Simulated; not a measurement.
Entries from a set of simulations; values are calculated unless marked as measured.

### Pnma (COD entry) SnSO4, displaced supercell (96 atoms) in motion

The cell holds 96 atoms: 16 Sn, 16 S and 64 O. Its edges and angles: a = 8.799 Å, b = 10.638 Å, c = 14.230 Å, α = 90.0°, β = 90.0°, γ = 90.0°. It derives from SnSO4 (Pnma, COD entry), repeated 1×2×2. Pnma (COD entry) SnSO4 (cell 8.799, 5.319, 7.115, 90, 90, 90), 1 x 2 x 2 conventional cells; every coordinate displaced by a Gaussian of 0.02 A.

```yaml
method: Kohn-Sham DFT, PBE, PAW (set soft_2), plane waves
program: unnamed code
settings_of_one_run: cutoff 420 eV, 1×1×1 k-mesh, Fermi-Dirac occupations, smearing width 0.05 eV, threads 4, repeats 1×1×1
cost: 3 runs, 32 min in all on 4 threads of Arm Neoverse V2, shared host (the runs of this entry)
notes: One k-point samples the zone, so gaps and level spacings can miss the band edges. The pressure of 2.9 GPa is that of one thermal frame at a volume set beforehand, without the kinetic term. Only the Γ point is sampled, in a cell whose shortest periodic width is 9 Å.
mean_temperature_second_half: 352.5 K
temperature_swing_second_half: 28.01 K
mean_pressure_second_half: 2.808 GPa
slope_of_the_conserved_energy_against_time_by_least_squares: 0.1603 meV/atom/ps
free_energy_per_atom: -1532.3098 eV/atom
density: 4.284 g/cm³
pressure: 2.923 GPa
r_m_s_force_component: 0.9789 eV/Å
spacing_of_highest_filled_and_lowest_empty_level: 3.608 eV
wall_time_of_the_3_dft_runs: 32 min
```

Over the second half of 190 fs the temperature averages 353 K with swings of 28 K r.m.s. The conserved energy stays within 0.079 meV/atom, peak to peak. The run spans 0.19 ps, too short for its means to be equilibrium values.

[Logs are printed without paths, hosts, clocks, repeated set-up lines and the standing remarks that a program may print on its own settings, such as how far it seeks lower states.]

[Hosts, paths, dates, database ids (printed as entryN), source tags and the programs' standing remarks are cut or masked in the printed files.]
